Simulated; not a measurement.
In doubt: masses and optical values from hybrid runs of this build are listed as unsure, which bears on the screening that GW takes from such a start.

Rows from a G0W0 calculation on GaSe (P6_3/mmc) (G0W0 on HSE06, plane waves, PAW; PAW set soft_1; 6×6×2 mesh, 438 empty bands, screening to 100 eV, PAW set soft_1 files), in eV. Spin-orbit coupling is left out.

The database entry behind the starting cell differs from later determinations by our own check (a about 0.4 % short), so it need not match the best structure at ambient conditions.

```tsv
row	k	band	start	Σx	Σc at the solution	Vxc
A	Γ	v1	6.905	-16.992	1.121	-15.611
B	Γ	c2	9.806	-10.332	-3.729	-14.343
C	(0.000, -0.500, 0.000)	v1	4.901	-15.884	1.492	-14.081
D	(0.000, -0.500, 0.000)	c2	8.779	-7.553	-3.370	-10.971
E	Γ	c1	8.787	-10.344	-3.542	-14.157
F	(0.000, -0.500, 0.000)	c1	8.735	-8.963	-3.423	-12.575
```

Question: Give the quasiparticle energies and the shift of each level.

The quasiparticle equation reads E = start + Σx + Σc(E) − Vxc.

```tsv
row	E (eV)	shift (eV)
A	6.646	−0.259
B	10.088	+0.283
C	4.589	−0.312
D	8.827	+0.048
E	9.059	+0.271
F	8.924	+0.189
```

The gap over the computed points goes from 1.83 eV to 2.18 eV.

Limits: not at the basis limit; no spin-orbit coupling.

Cost of the run (G0W0, HSE06, GaSe, 8 atoms, k-mesh 6×6×2, cutoff 420 eV, 438 empty bands, screening cutoff 100 eV, contour deformation): 3.1 min of wall time on 1 × NVIDIA H100 80GB HBM3 (shared by up to 6 runs) with 3 threads of AMD EPYC 7R13 (Zen 3), shared host.

[Paths, hosts, dates, memory and timing lines, banners, echoed tables and standing remarks are left out of the program output.]

[Logs are printed without paths, hosts, clocks, repeated set-up lines and the standing remarks that a program may print on its own settings, such as how far it seeks lower states.]

[Runs of the session that timed out or met a known fault of the program may be left out.]

[Cells called generated may have been cut or substituted from an entry of the Crystallography Open Database or the Materials Project.]

[Hosts, paths, dates, database ids (printed as entryN), source tags and the programs' standing remarks are cut or masked in the printed files.]
